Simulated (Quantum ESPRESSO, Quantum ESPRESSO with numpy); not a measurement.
# Carriers in HfO2, part 5 of 5

Wanted: the gap, valleys, effective masses and constant-relaxation-time transport of HfO2.

Quantum ESPRESSO 7.5; DFT LDA, scalar-relativistic, plane waves, PseudoDojo norm-conserving pseudopotentials.

So far. Step 3 (Ground state): At this level the gap is 3.56 eV on the k-mesh of the self-consistent run, which can miss the band edges. Step 7 (Effective masses): The refined gap is 3.560 eV, within a few meV of the value on the ground-state mesh. Spin–orbit coupling is left out, and with these heavy atoms it can move the edges and change the masses.

## Step 8: Transport from the interpolated bands

The bands are interpolated by star functions and summed on a fine mesh. With rigid bands and one relaxation time τ, the Seebeck coefficient is free of τ and the conductivities scale with it.

This step: DFT LDA, scalar-relativistic, plane waves, PseudoDojo norm-conserving pseudopotentials (Quantum ESPRESSO with numpy post-processing).

This step gave:

- hole density-of-states mass at 300 K: 2.93 m_e, all valleys
- electron density-of-states mass at 300 K: 1.81 m_e, all valleys; rough where light
- gap used: 3.560 eV

Rigid bands, constant relaxation time; rows that the mesh does not resolve are left out; x, y and z agree. Transport, by row, the first 40 of 48 rows:

```
T (K)  doping (cm^-3, + holes)  mu - E_VBM (eV)  S x (uV/K)  sigma/tau x (1/(Ω m s))  kappa_e/tau x (W/(m K s))  S² sigma/tau x (W/(m K² s))  R_H, B along z (cm³/C)  Lorenz number (1e-8 V²/K²)  conductivity mass (m_e)  minority/majority carriers  mean S with tau ~ 1/DOS (uV/K)
  300                 -1.00e21            3.732         -71                  2.88e19                    2.02e14                      1.45e11                -0.00609                        2.34                    0.979                    2.50e-64                             -26
  300                 -3.00e20             3.64      -117.5                  9.29e18                    6.28e13                      1.28e11                 -0.0204                        2.25                     0.91                    2.90e-62                           -67.8
  300                 -1.00e20            3.587      -187.6                  3.19e18                    1.98e13                      1.12e11                 -0.0611                        2.07                    0.884                    6.90e-61                          -138.3
  300                 -3.00e19            3.546      -281.7                  9.67e17                    5.72e12                      7.67e10                  -0.204                        1.97                    0.874                    1.10e-59                          -230.6
  300                 -1.00e19            3.515      -373.5                  3.23e17                    1.88e12                      4.51e10                  -0.611                        1.94                    0.871                    1.10e-58                          -321.5
  300                 -3.00e18            3.483      -476.3                  9.71e16                    5.62e11                      2.20e10                   -2.04                        1.93                     0.87                    1.30e-57                          -423.9
  300                 -1.00e18            3.454      -570.6                  3.24e16                    1.87e11                      1.05e10                   -6.11                        1.93                     0.87                    1.20e-56                          -518.1
  300                 -1.00e17            3.394      -768.9                  3.24e15                    1.87e10                       1.92e9                   -61.1                        1.93                     0.87                    1.20e-54                          -716.4
  300                  1.00e17           0.1845       838.6                  3.66e15                    2.02e10                       2.58e9                    27.6                        1.83                    0.769                    1.20e-54                           794.6
  300                  1.00e18           0.1249       640.3                  3.66e16                    2.02e11                      1.50e10                    2.76                        1.84                    0.769                    1.20e-56                           596.3
  300                  3.00e18           0.0964       545.7                  1.10e17                    6.06e11                      3.27e10                   0.919                        1.84                    0.769                    1.30e-57                           501.8
  300                  1.00e19           0.0648       442.2                  3.67e17                    2.02e12                      7.17e10                   0.275                        1.84                    0.768                    1.20e-58                           398.7
  300                  3.00e19            0.035       348.5                  1.10e18                    6.12e12                      1.34e11                  0.0916                        1.85                    0.767                    1.20e-59                           305.8
  300                  1.00e20         -8.00e-4       247.8                  3.70e18                    2.09e13                      2.27e11                  0.0273                        1.89                    0.762                    9.10e-61                           207.6
  300                  3.00e20          -0.0425       161.8                  1.12e19                    6.66e13                      2.93e11                 0.00906                        1.98                    0.755                    6.10e-62                           125.3
  300                  1.00e21          -0.1157        86.5                  3.70e19                    2.45e14                      2.76e11                 0.00275                        2.21                    0.762                    1.10e-63                            52.5
  600                 -1.00e21            3.711      -129.1                  2.74e19                    3.52e14                      4.56e11                -0.00613                        2.15                     1.03                    2.50e-32                           -62.9
  600                 -3.00e20            3.607        -204                  8.75e18                    1.11e14                      3.64e11                 -0.0205                        2.11                    0.966                    6.30e-31                            -132
  600                 -1.00e20            3.535      -287.4                  2.98e18                    3.71e13                      2.46e11                 -0.0614                        2.07                    0.945                    7.60e-30                          -215.4
  600                 -3.00e19            3.467      -386.8                  9.02e17                    1.11e13                      1.35e11                  -0.205                        2.05                    0.937                    9.40e-29                          -314.8
  600                 -1.00e19            3.408      -480.2                  3.01e17                    3.70e12                      6.95e10                  -0.614                        2.05                    0.935                    8.80e-28                          -408.3
  600                 -3.00e18            3.345      -583.5                  9.05e16                    1.11e12                      3.08e10                   -2.05                        2.04                    0.934                    9.90e-27                          -511.6
  600                 -1.00e18            3.288        -678                  3.02e16                    3.70e11                      1.39e10                   -6.14                        2.04                    0.934                    8.90e-26                          -606.1
  600                 -1.00e17            3.169      -876.4                  3.02e15                    3.70e10                       2.32e9                   -61.4                        2.04                    0.934                    8.90e-24                          -804.5
  600                  1.00e17           0.4251         926                  3.64e15                    3.92e10                       3.13e9                    27.6                        1.79                    0.773                    8.90e-24                           878.6
  600                  1.00e18            0.306       727.6                  3.64e16                    3.92e11                      1.93e10                    2.76                        1.79                    0.773                    8.90e-26                           680.2
  600                  3.00e18           0.2491         633                  1.09e17                    1.18e12                      4.38e10                   0.919                        1.79                    0.773                    9.90e-27                           585.6
  600                  1.00e19           0.1866       529.3                  3.64e17                    3.93e12                      1.02e11                   0.276                         1.8                    0.773                    8.80e-28                             482
  600                  3.00e19           0.1288         435                  1.09e18                    1.18e13                      2.07e11                  0.0919                         1.8                    0.773                    9.60e-29                           387.9
  600                  1.00e20           0.0633       332.6                  3.64e18                    3.96e13                      4.03e11                  0.0276                        1.81                    0.774                    8.10e-30                             286
  600                  3.00e20          -0.0026       241.6                  1.09e19                    1.21e14                      6.36e11                 0.00921                        1.85                    0.776                    7.60e-31                           196.6
  600                  1.00e21          -0.0951       150.2                  3.57e19                    4.16e14                      8.05e11                 0.00279                        1.94                     0.79                    3.80e-32                           110.8
  900                 -1.00e21            3.674      -176.9                  2.51e19                    4.50e14                      7.85e11                -0.00626                           2                     1.12                    1.90e-21                           -98.7
  900                 -3.00e20            3.551      -263.9                  7.98e18                    1.42e14                      5.56e11                 -0.0208                        1.98                     1.06                    3.10e-20                          -182.3
  900                 -1.00e20            3.456      -352.6                  2.71e18                    4.81e13                      3.37e11                 -0.0625                        1.97                     1.04                    3.10e-19                          -270.3
  900                 -3.00e19            3.359      -454.1                  8.19e17                    1.45e13                      1.69e11                  -0.208                        1.97                     1.03                    3.70e-18                          -371.7
  900                 -1.00e19            3.273      -548.1                  2.74e17                    4.84e12                      8.22e10                  -0.625                        1.97                     1.03                    3.30e-17                          -465.6
  900                 -3.00e18            3.179      -651.6                  8.22e16                    1.45e12                      3.49e10                   -2.08                        1.96                     1.03                    3.70e-16                          -569.1
  900                 -1.00e18            3.094      -746.2                  2.74e16                    4.84e11                      1.53e10                   -6.25                        1.96                     1.03                    3.40e-15                          -663.7
  900                 -1.00e17            2.915      -944.6                  2.74e15                    4.84e10                       2.44e9                   -62.5                        1.96                     1.03                    3.40e-13                          -862.1
```

Mean of the diagonal. The Seebeck coefficient by p-type doping:

```
p-type doping (cm^-3)  300 K (μV/K)  600 K (μV/K)  900 K (μV/K)
               1.0e17           839           926           977
               1.0e18           640           728           779
               3.0e18           546           633           684
               1.0e19           442           529           580
               3.0e19           348           435           486
               1.0e20           248           333           383
               3.0e20           162           242           290
               1.0e21          86.5           150           194
```

The density of states has structure finer than the step of the table below, so its rows give means over 0.2 eV, whole bins alone (the curve runs from -1.5 to 5.06 eV). Peaks (eV: height): -1.26: 5.58, 4.30: 7.00, 4.90: 3.58.

Density of states against energy, zero at the valence-band maximum; means over each step:

```
energy (eV)  density of states (states/eV/cell)
       -1.4                                3.93
       -1.2                                3.90
       -1.0                                2.55
       -0.8                                2.81
       -0.6                                1.82
       -0.4                               0.706
       -0.2                               0.615
        0.0                               0.126
        0.2                                   0
        0.4                                   0
        0.6                                   0
        0.8                                   0
        1.0                                   0
        1.2                                   0
        1.4                                   0
        1.6                                   0
        1.8                                   0
        2.0                                   0
        2.2                                   0
        2.4                                   0
        2.6                                   0
        2.8                                   0
        3.0                                   0
        3.2                                   0
        3.4                                   0
        3.6                               0.106
        3.8                               0.515
        4.0                                1.12
        4.2                                4.46
        4.4                                5.03
        4.6                                2.44
        4.8                                2.82
```

Settings: bands on 20×20×20 points, 1607 star functions (5 a point), sums on 120×120×120; no shift of the gap.

The thermal density-of-states mass of electrons, 1.8 mₑ, agrees with 1.8 mₑ from the curvature and the valley count.

## Step 9: Results

| Quantity | Value |
| --- | --- |
| gap | 3.560 eV, direct |
| valence-band maximum | X |
| conduction-band minimum | X |
| electron masses (mₑ) | 0.713, 0.713, 1.18 |
| electron valleys | 3 |
| hole masses (mₑ) | 0.286, 3.13, 3.13 |
| hole valleys | 3 |
| Seebeck coefficient at 300 K, n-type 1e19 cm⁻³ (x, y, z) | -374, -374, -374 µV/K |
| Seebeck coefficient at 300 K, p-type 1e19 cm⁻³ (x, y, z) | 442, 442, 442 µV/K |

HfO2 has a direct gap of 3.56 eV at this level, from X to X, with conductivity masses of 0.82 mₑ (from the curvature) for electrons and 0.72 mₑ for holes. The conduction valley is anisotropic: its heaviest mass is 1.7 times its lightest. A second conduction valley lies only 0.129 eV higher and fills at high doping or temperature. At 1e20 cm⁻³ and 300 K the power factor over τ is larger for holes, by a factor of 2.0; equal relaxation times are assumed, which favours heavy bands. Between 1e17 and 1e18 cm⁻³ the Seebeck coefficient of holes falls by 198 µV/K, the (k/e) ln 10 = 198 µV/K a decade of a non-degenerate gas. Semilocal functionals usually give gaps that are too small, and light masses that are too light along with them. Spin–orbit coupling is left out, which can shift and split bands of the heavier elements.

Measured cost of this study's runs, whether or not they are used above (Quantum ESPRESSO's pw.x, LDA, HfO2, 3 atoms, cutoff 84 Ry), all on 4 MPI ranks of Intel Xeon 6975P-C (Granite Rapids), shared host:

| run | k-mesh | dense mesh | runs | wall time |
| --- | --- | --- | --- | --- |
| SCF | 6×6×6 | – | 1 | 4.7 s |
| SCF | 8×8×8 | – | 1 | 11 s |
| states at fixed density | 20×20×20 | 20×20×20 | 1 | 22 s |
| bands at fixed density | – | – | 3 | 4.6 to 26 s each |

Each time is that of one step. Some steps read the files of earlier runs, which need not all be listed here.

[Launcher and loader lines and one remark on files are left out of these logs.]

[Logs are printed without paths, hosts, clocks, repeated set-up lines and the standing remarks that a program may print on its own settings, such as how far it seeks lower states.]

[Hosts, paths, dates, database ids (printed as entryN), source tags and the programs' standing remarks are cut or masked in the printed files.]
